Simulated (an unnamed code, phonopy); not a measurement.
# Calculated records

```
! title: Ta (Im-3m): phonons against volume
! method: DFT LDA, scalar-relativistic, plane waves, PAW; PAW set soft_1
! program: the unnamed code and phonopy 4.10.0
! settings of one run: cutoff 420 eV, 20×20×20 k-mesh, Methfessel-Paxton occupations, smearing width 0.2 eV, search for lower states off, 4×4×4 q-mesh, PAW set soft 1
! cost: 15 runs, 6 min in all on 8 threads of Arm Neoverse V2, shared host (the runs of this entry)
! notes: The program’s warnings: eigensolver not converged. The fit leaves out the electrons’ free energy, which adds to C_P and to the expansion of a metal at high temperature.
! volume expansion coefficient at 300 K: 20.14 1e-6/K
! isothermal bulk modulus at 300 K: 211.4 GPa
! C_P at 300 K: 24.57 J/mol-atom/K
! Grüneisen parameter at 300 K: 1.831
! mean mode Grüneisen parameter at 300 K: 1.80
CELL_PARAMETERS angstrom
-1.62691 1.62691 1.62691
1.62691 -1.62691 1.62691
1.62691 1.62691 -1.62691
ATOMIC_POSITIONS crystal
Ta 0.00000 0.00000 0.00000
```

[Logs are printed without paths, hosts, clocks, repeated set-up lines and the standing remarks that a program may print on its own settings, such as how far it seeks lower states.]

[Hosts, paths, dates, database ids (printed as entryN), source tags and the programs' standing remarks are cut or masked in the printed files.]

[A step with changed settings may run another functional than the one named; its input shows which.]
